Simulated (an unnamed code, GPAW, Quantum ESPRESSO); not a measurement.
# GaP: valence-band photoemission, part 5 of 9

What would valence photoemission of GaP look like, and what sets its shape?

unnamed code, Quantum ESPRESSO 7.5 and GPAW 26.7.0; DFT, PBEsol, plane-wave PAW, default files, scalar-relativistic (the session's first sound run).

So far, gap on the path (eV): step 2 (the base run, PBEsol) 1.47; step 3 (with spin–orbit coupling, PBEsol spin-orbit) 1.44; step 4 (with LDA) 1.44.

**7. Projected DOS and spectra**

Level of this step: DFT, PBEsol, plane waves, ultrasoft GBRV pseudopotentials, scalar-relativistic (Quantum ESPRESSO).

projwfc.x splits the states by atom and shell, which the spectra need, since each shell has its own cross section.

Contents of projwfc.in:

```
&projwfc
  prefix = 'pes'
  outdir = './tmp'
  filpdos = 'pes'
  ngauss = 0
  degauss = 0.00735
  DeltaE = 0.05
  Emin = -27.78
  Emax = 20.22
/
```

Run with:

```console
$ OMP_NUM_THREADS=1 mpirun -n 2 projwfc.x -nk 2 -in projwfc.in > projwfc.out
```

The program printed:

```text
[banner, memory and clock lines left out]
Program PROJWFC v.7.5 starts

          URL

     ./tmp/pes.save/

     IMPORTANT: XC functional enforced from input :
     Exchange-correlation= PBESOL
                           (   1   4  10   8   0   0   0)
     Any further DFT definition will be discarded
     Please, verify this is what you really want

     G-vector sticks info

     Check: negative core charge=   -0.000001

     Gaussian broadening (read from input): ngauss,degauss=   0    0.007350

     Calling projwave ....

  Problem Sizes
  natomwfc =           16
  nbnd     =           20
  nkstot   =          104
  npwx     =         1211
  nkb      =           36

     Atomic states used for projection
     (read from pseudopotential files):

     state #   1: atom   1 (Ga ), wfc  1 (l=1 m= 1)
     state #   2: atom   1 (Ga ), wfc  1 (l=1 m= 2)
     state #   3: atom   1 (Ga ), wfc  1 (l=1 m= 3)
     state #   4: atom   1 (Ga ), wfc  2 (l=2 m= 1)
     state #   5: atom   1 (Ga ), wfc  2 (l=2 m= 2)
     state #   6: atom   1 (Ga ), wfc  2 (l=2 m= 3)
     state #   7: atom   1 (Ga ), wfc  2 (l=2 m= 4)
     state #   8: atom   1 (Ga ), wfc  2 (l=2 m= 5)
     state #   9: atom   1 (Ga ), wfc  3 (l=0 m= 1)
     state #  10: atom   1 (Ga ), wfc  4 (l=1 m= 1)
     state #  11: atom   1 (Ga ), wfc  4 (l=1 m= 2)
     state #  12: atom   1 (Ga ), wfc  4 (l=1 m= 3)
     state #  13: atom   2 (P  ), wfc  1 (l=0 m= 1)
     state #  14: atom   2 (P  ), wfc  2 (l=1 m= 1)
     state #  15: atom   2 (P  ), wfc  2 (l=1 m= 2)
     state #  16: atom   2 (P  ), wfc  2 (l=1 m= 3)

 k =   0.0000000000  0.0000000000  0.0000000000
==== e(   1) =   -86.21392 eV ====
     psi = 0.333*[#   1]+0.333*[#   2]+0.333*[#   3]
    |psi|^2 = 1.000
==== e(   2) =   -86.21392 eV ====
     psi = 0.333*[#   1]+0.333*[#   2]+0.333*[#   3]
    |psi|^2 = 1.000
==== e(   3) =   -86.21392 eV ====
     psi = 0.333*[#   1]+0.333*[#   2]+0.333*[#   3]
    |psi|^2 = 1.000
==== e(   4) =    -6.85974 eV ====
     psi = 0.330*[#   5]+0.330*[#   6]+0.330*[#   8]+0.003*[#  14]+0.003*[#  15]
          +0.003*[#  16]
    |psi|^2 = 1.000
==== e(   5) =    -6.85974 eV ====
     psi = 0.330*[#   5]+0.330*[#   6]+0.330*[#   8]+0.003*[#  14]+0.003*[#  15]
          +0.003*[#  16]
    |psi|^2 = 1.000
==== e(   6) =    -6.85974 eV ====
     psi = 0.330*[#   5]+0.330*[#   6]+0.330*[#   8]+0.003*[#  14]+0.003*[#  15]
          +0.003*[#  16]
    |psi|^2 = 1.000
==== e(   7) =    -6.75790 eV ====
     psi = 0.500*[#   4]+0.500*[#   7]
    |psi|^2 = 1.000
==== e(   8) =    -6.75790 eV ====
     psi = 0.500*[#   4]+0.500*[#   7]
    |psi|^2 = 1.000
==== e(   9) =    -4.88925 eV ====
     psi = 0.598*[#  13]+0.401*[#   9]
    |psi|^2 = 0.999
==== e(  10) =     7.63512 eV ====
     psi = 0.289*[#  14]+0.289*[#  15]+0.289*[#  16]+0.038*[#  10]+0.038*[#  11]
          +0.038*[#  12]+0.003*[#   5]+0.003*[#   6]+0.003*[#   8]
    |psi|^2 = 0.990
==== e(  11) =     7.63512 eV ====
     psi = 0.289*[#  14]+0.289*[#  15]+0.289*[#  16]+0.038*[#  10]+0.038*[#  11]
          +0.038*[#  12]+0.003*[#   5]+0.003*[#   6]+0.003*[#   8]
    |psi|^2 = 0.990
==== e(  12) =     7.63512 eV ====
     psi = 0.289*[#  14]+0.289*[#  15]+0.289*[#  16]+0.038*[#  10]+0.038*[#  11]
          +0.038*[#  12]+0.003*[#   5]+0.003*[#   6]+0.003*[#   8]
    |psi|^2 = 0.990
==== e(  13) =     9.37528 eV ====
     psi = 0.582*[#   9]+0.382*[#  13]
    |psi|^2 = 0.964
==== e(  14) =    11.45893 eV ====
     psi = 0.271*[#  10]+0.271*[#  11]+0.271*[#  12]+0.039*[#  14]+0.039*[#  15]
          +0.039*[#  16]
    |psi|^2 = 0.930
==== e(  15) =    11.45893 eV ====
     psi = 0.271*[#  10]+0.271*[#  11]+0.271*[#  12]+0.039*[#  14]+0.039*[#  15]
          +0.039*[#  16]
    |psi|^2 = 0.930
==== e(  16) =    11.45893 eV ====
     psi = 0.271*[#  10]+0.271*[#  11]+0.271*[#  12]+0.039*[#  14]+0.039*[#  15]
          +0.039*[#  16]
    |psi|^2 = 0.930
[...]
psi = 0.015*[#  13]+0.012*[#   9]
[...]
psi = 0.009*[#  10]+0.009*[#  11]+0.009*[#  12]
[...]
k =   0.0505076272  0.0505076272 -0.0505076272
[...]
psi = 0.333*[#   1]+0.333*[#   2]+0.333*[#   3]
[...]
psi = 0.333*[#   1]+0.333*[#   2]+0.333*[#   3]
[...]
psi = 0.333*[#   1]+0.333*[#   2]+0.333*[#   3]
[...]
psi = 0.329*[#   5]+0.329*[#   6]+0.329*[#   8]+0.003*[#  13]+0.003*[#  14]
          +0.003*[#  15]+0.003*[#  16]
[...]
psi = 0.330*[#   5]+0.330*[#   6]+0.330*[#   8]+0.003*[#  14]+0.003*[#  15]
          +0.003*[#  16]
[...]
psi = 0.330*[#   5]+0.330*[#   6]+0.330*[#   8]+0.003*[#  14]+0.003*[#  15]
          +0.003*[#  16]
[...]
psi = 0.499*[#   4]+0.499*[#   7]
[...]
psi = 0.499*[#   4]+0.499*[#   7]
[...]
psi = 0.586*[#  13]+0.384*[#   9]+0.006*[#  10]+0.006*[#  11]+0.006*[#  12]
          +0.003*[#  14]+0.003*[#  15]+0.003*[#  16]
[...]
psi = 0.229*[#  14]+0.229*[#  15]+0.229*[#  16]+0.089*[#   9]+0.081*[#  13]
          +0.042*[#  10]+0.042*[#  11]+0.042*[#  12]+0.003*[#   5]+0.003*[#   6]
          +0.003*[#   8]
[...]
psi = 0.283*[#  14]+0.283*[#  15]+0.283*[#  16]+0.044*[#  10]+0.044*[#  11]
          +0.044*[#  12]+0.003*[#   5]+0.003*[#   6]+0.003*[#   8]
[...]
psi = 0.283*[#  14]+0.283*[#  15]+0.283*[#  16]+0.044*[#  10]+0.044*[#  11]
          +0.044*[#  12]+0.003*[#   5]+0.003*[#   6]+0.003*[#   8]
[...]
+0.019*[#  10]+0.019*[#  11]+0.019*[#  12]
[...]
+0.053*[#  16]+0.019*[#   9]+0.018*[#  13]
[...]
+0.045*[#  16]
[...]
+0.045*[#  16]
[...]
psi = 0.001*[#  10]+0.001*[#  11]+0.001*[#  12]
[...]
psi = 0.001*[#  10]+0.001*[#  11]+0.001*[#  12]
[...]
psi = 0.007*[#  10]+0.007*[#  11]+0.007*[#  12]+0.002*[#   9]
[...]
k =   0.1010152545  0.1010152545 -0.1010152545
[...]
psi = 0.333*[#   1]+0.333*[#   2]+0.333*[#   3]
[...]
psi = 0.333*[#   1]+0.333*[#   2]+0.333*[#   3]
[...]
psi = 0.333*[#   1]+0.333*[#   2]+0.333*[#   3]
[...]
+0.002*[#  14]+0.002*[#  15]+0.002*[#  16]
[...]
+0.003*[#  16]+0.002*[#   4]+0.002*[#   7]
[...]
+0.003*[#  16]+0.002*[#   4]+0.002*[#   7]
[...]
k =  -0.3535533906 -0.3535533906  0.3535533906
[...]
+0.013*[#   5]+0.013*[#   6]+0.013*[#   8]+0.008*[#  14]+0.008*[#  15]
[...]
+0.088*[#  12]+0.002*[#   5]+0.002*[#   6]+0.002*[#   8]
[...]
k =   0.1010152545 -0.0000000000  0.0000000000
[...]
+0.003*[#  15]+0.003*[#  16]
[...]
psi = 0.499*[#   4]+0.499*[#   7]
[...]
psi = 0.500*[#   4]+0.500*[#   7]
[...]
+0.004*[#  14]+0.004*[#  15]+0.004*[#  16]+0.001*[#   5]+0.001*[#   6]
[...]
+0.029*[#  10]+0.029*[#  11]+0.029*[#  12]+0.003*[#   5]+0.003*[#   6]
[...]
psi = 0.003*[#  10]+0.003*[#  11]+0.003*[#  12]+0.002*[#  13]
[...]
psi = 0.015*[#  13]+0.011*[#   9]
[...]
k =   0.1515228817  0.0505076272 -0.0505076272
[...]
psi = 0.498*[#   4]+0.498*[#   7]
[...]
psi = 0.499*[#   4]+0.499*[#   7]
[...]
+0.009*[#  14]+0.009*[#  15]+0.009*[#  16]+0.003*[#   5]+0.003*[#   6]
[...]
+0.041*[#  10]+0.041*[#  11]+0.041*[#  12]+0.003*[#   5]+0.003*[#   6]
[...]
+0.059*[#  12]+0.016*[#   9]+0.011*[#  13]+0.003*[#   5]+0.003*[#   6]
[...]
psi = 0.003*[#   9]+0.002*[#  10]+0.002*[#  11]+0.002*[#  12]
[...]
psi = 0.005*[#  10]+0.005*[#  11]+0.005*[#  12]+0.003*[#   9]
[...]
k =   0.2020305089  0.1010152545 -0.1010152545
[...]
k =   0.2525381361  0.1515228817 -0.1515228817
[...]
k =   0.3030457634  0.2020305089 -0.2020305089
[...]
k =   0.3535533906  0.2525381361 -0.2525381361
[...]
k =  -0.3030457634 -0.4040610178  0.4040610178
[...]
k =  -0.2525381361 -0.3535533906  0.3535533906
[...]
+0.002*[#  15]+0.002*[#  16]
[...]
psi = 0.499*[#   4]+0.499*[#   7]
[...]
psi = 0.499*[#   4]+0.499*[#   7]
[...]
psi = 0.004*[#  10]+0.004*[#  11]+0.004*[#  12]+0.004*[#  13]
[...]
psi = 0.013*[#  13]+0.009*[#   9]
[...]
psi = 0.004*[#  10]+0.004*[#  11]+0.004*[#  12]+0.003*[#   9]
[...]
psi = 0.499*[#   4]+0.499*[#   7]
[...]
psi = 0.500*[#   4]+0.500*[#   7]
[...]
+0.082*[#  12]+0.003*[#   5]+0.003*[#   6]+0.003*[#   8]
[...]
psi = 0.012*[#   9]+0.002*[#  13]
[...]
+0.091*[#  12]+0.002*[#   5]+0.002*[#   6]+0.002*[#   8]
[...]
psi = 0.004*[#  10]+0.004*[#  11]+0.004*[#  12]+0.003*[#   9]
[...]
+0.098*[#  12]+0.002*[#   5]+0.002*[#   6]+0.002*[#   8]
[...]
+0.101*[#  12]+0.002*[#   5]+0.002*[#   6]+0.002*[#   8]
[...]
+0.102*[#  12]+0.002*[#   5]+0.002*[#   6]+0.002*[#   8]
[...]
+0.100*[#  12]+0.001*[#   5]+0.001*[#   6]+0.001*[#   8]
[...]
k =  -0.2020305089 -0.4040610178  0.4040610178
[...]
+0.097*[#  12]+0.001*[#   5]+0.001*[#   6]+0.001*[#   8]
[...]
k =  -0.1515228817 -0.3535533906  0.3535533906
[...]
[... cut ...]
e(  17) =    17.24544 eV ====
[...]
k =  -0.1010152545 -0.4040610178  0.5050762723
[...]
+0.002*[#  11]+0.002*[#  12]
[...]
k =  -0.0505076272 -0.3535533906  0.4545686450
[...]
+0.009*[#  15]+0.009*[#  16]
[...]
k =  -0.0000000000 -0.3030457634  0.4040610178
[...]
+0.021*[#  14]+0.021*[#  15]+0.021*[#  16]+0.010*[#   5]+0.010*[#   6]
          +0.010*[#   8]
[...]
+0.043*[#  10]+0.043*[#  11]+0.043*[#  12]+0.002*[#   5]+0.002*[#   6]
          +0.002*[#   8]
[...]
+0.098*[#  12]+0.005*[#   9]+0.003*[#  13]+0.001*[#   5]+0.001*[#   6]
          +0.001*[#   8]
[...]
k =   0.5050762723  0.1010152545  0.0000000000
[...]
psi = 0.333*[#   1]+0.333*[#   2]+0.333*[#   3]
[...]
psi = 0.333*[#   1]+0.333*[#   2]+0.333*[#   3]
[...]
+0.001*[#  11]+0.001*[#  12]
[...]
+0.023*[#  14]+0.023*[#  15]+0.023*[#  16]+0.009*[#   5]+0.009*[#   6]
          +0.009*[#   8]
[...]
+0.021*[#  10]+0.021*[#  11]+0.021*[#  12]+0.002*[#   5]+0.002*[#   6]
          +0.002*[#   8]
[...]
+0.119*[#  12]+0.015*[#   9]+0.005*[#  13]+0.001*[#   5]+0.001*[#   6]
          +0.001*[#   8]
[...]
+0.120*[#  12]+0.001*[#   5]+0.001*[#   6]+0.001*[#   8]
[...]
+0.010*[#  16]+0.005*[#   9]
[...]
+0.006*[#  15]+0.006*[#  16]
[...]
+0.007*[#  16]+0.002*[#   9]
[...]
k =  -0.1515228817 -0.5555838995  0.6565991540
[...]
psi = 0.333*[#   1]+0.333*[#   2]+0.333*[#   3]
[...]
psi = 0.333*[#   1]+0.333*[#   2]+0.333*[#   3]
[...]
psi = 0.333*[#   1]+0.333*[#   2]+0.333*[#   3]
[...]
+0.002*[#  11]+0.002*[#  12]
[...]
+0.017*[#  14]+0.017*[#  15]+0.017*[#  16]+0.010*[#   5]+0.010*[#   6]
          +0.010*[#   8]
[...]
+0.018*[#  10]+0.018*[#  11]+0.018*[#  12]+0.002*[#   5]+0.002*[#   6]
          +0.002*[#   8]
[...]
+0.122*[#  12]+0.001*[#   9]
[...]
+0.066*[#  10]+0.066*[#  11]+0.066*[#  12]
[...]
+0.068*[#  16]+0.043*[#   9]+0.039*[#  13]
[...]
+0.086*[#  16]+0.015*[#   9]+0.008*[#  13]
[...]
psi = 0.057*[#  10]+0.057*[#  11]+0.057*[#  12]+0.050*[#   9]+0.039*[#  14]
          +0.039*[#  15]+0.039*[#  16]+0.004*[#  13]
[...]
psi = 0.032*[#  10]+0.032*[#  11]+0.032*[#  12]+0.020*[#  14]+0.020*[#  15]
          +0.020*[#  16]+0.014*[#  13]+0.012*[#   9]
[...]
psi = 0.032*[#  10]+0.032*[#  11]+0.032*[#  12]+0.020*[#  13]+0.007*[#  14]
          +0.007*[#  15]+0.007*[#  16]+0.002*[#   9]
[...]
psi = 0.027*[#  10]+0.027*[#  11]+0.027*[#  12]+0.014*[#  14]+0.014*[#  15]
          +0.014*[#  16]+0.003*[#   9]
    |psi|^2 = 0.127

 k =  -0.1010152545 -0.5050762723  0.6060915267
==== e(   1) =   -86.21333 eV ====
     psi = 0.333*[#   1]+0.333*[#   2]+0.333*[#   3]
    |psi|^2 = 1.000
==== e(   2) =   -86.21324 eV ====
     psi = 0.333*[#   1]+0.333*[#   2]+0.333*[#   3]
    |psi|^2 = 1.000
==== e(   3) =   -86.21308 eV ====
     psi = 0.333*[#   1]+0.333*[#   2]+0.333*[#   3]
    |psi|^2 = 1.000
==== e(   4) =    -6.96315 eV ====
     psi = 0.320*[#   5]+0.320*[#   6]+0.320*[#   8]+0.032*[#  13]+0.002*[#  10]
          +0.002*[#  11]+0.002*[#  12]
    |psi|^2 = 1.000
==== e(   5) =    -6.81393 eV ====
     psi = 0.309*[#   5]+0.309*[#   6]+0.309*[#   8]+0.034*[#   4]+0.034*[#   7]
          +0.001*[#  14]+0.001*[#  15]+0.001*[#  16]
    |psi|^2 = 0.999
==== e(   6) =    -6.80263 eV ====
     psi = 0.304*[#   5]+0.304*[#   6]+0.304*[#   8]+0.042*[#   4]+0.042*[#   7]
          +0.001*[#  14]+0.001*[#  15]+0.001*[#  16]
    |psi|^2 = 1.000
==== e(   7) =    -6.77880 eV ====
     psi = 0.431*[#   4]+0.431*[#   7]+0.045*[#   5]+0.045*[#   6]+0.045*[#   8]

    |psi|^2 = 1.000
==== e(   8) =    -6.74396 eV ====
     psi = 0.490
```

This step gave:

- gap from the DOS mesh: 1.468 eV
- share of occupied states in no projected shell: 0.0016 of the occupied states in the window

Maxima picked by a test of local sharpness, so broad peaks and shoulders can be missing; peaks within 0.45 eV of a curve's cut are left out. Valence peaks, by row:

```csv
photon energy (eV),binding energy (eV),height (% of the maximum within 13 eV),main shell,its share (%)
21.2,10.07,20.31,Ga 4p,55.19
21.2,6.315,39.71,P 3p,78.57
21.2,2.265,100,P 3p,66.31
150,14.47,570.4,Ga 3d,99.82
150,6.365,13.79,P 3p,44.45
150,2.265,17.13,P 3p,76.2
1487,14.47,547.9,Ga 3d,99.27
1487,10.27,58.25,P 3s,56.04
1487,6.315,35.82,Ga 4s,55.72
1487,2.415,27.57,P 3p,39.21
5415,14.47,179.8,Ga 3d,95.21
5415,10.22,100,P 3s,69.43
5415,6.365,87.38,Ga 4s,81.42
5415,2.665,34.39,Ga 4p,34.94
```

Spectra as before, but with a recipe of its own (widths, and in some runs the light), which changes peak heights and what is resolved: Gaussian 0.45 eV, Lorentzian 0.1 eV plus 0.08 times the binding energy, linear light, analyser at 30°, Fermi edge at 300 K; some photon energies differ too.

(Part 5 of 9 ends here.)

[Logs are printed without paths, hosts, clocks, repeated set-up lines and the standing remarks that a program may print on its own settings, such as how far it seeks lower states.]

[Hosts, paths, dates, database ids (printed as entryN), source tags and the programs' standing remarks are cut or masked in the printed files.]

[Maps of the electrostatic potential energy from the unnamed code leave out the sawtooth potential of an applied field or a dipole correction, so their vacuum need not be flat; work functions include it.]

[Peak lists hold at most the 14 tallest peaks of each spectrum; further lines can be left out.]
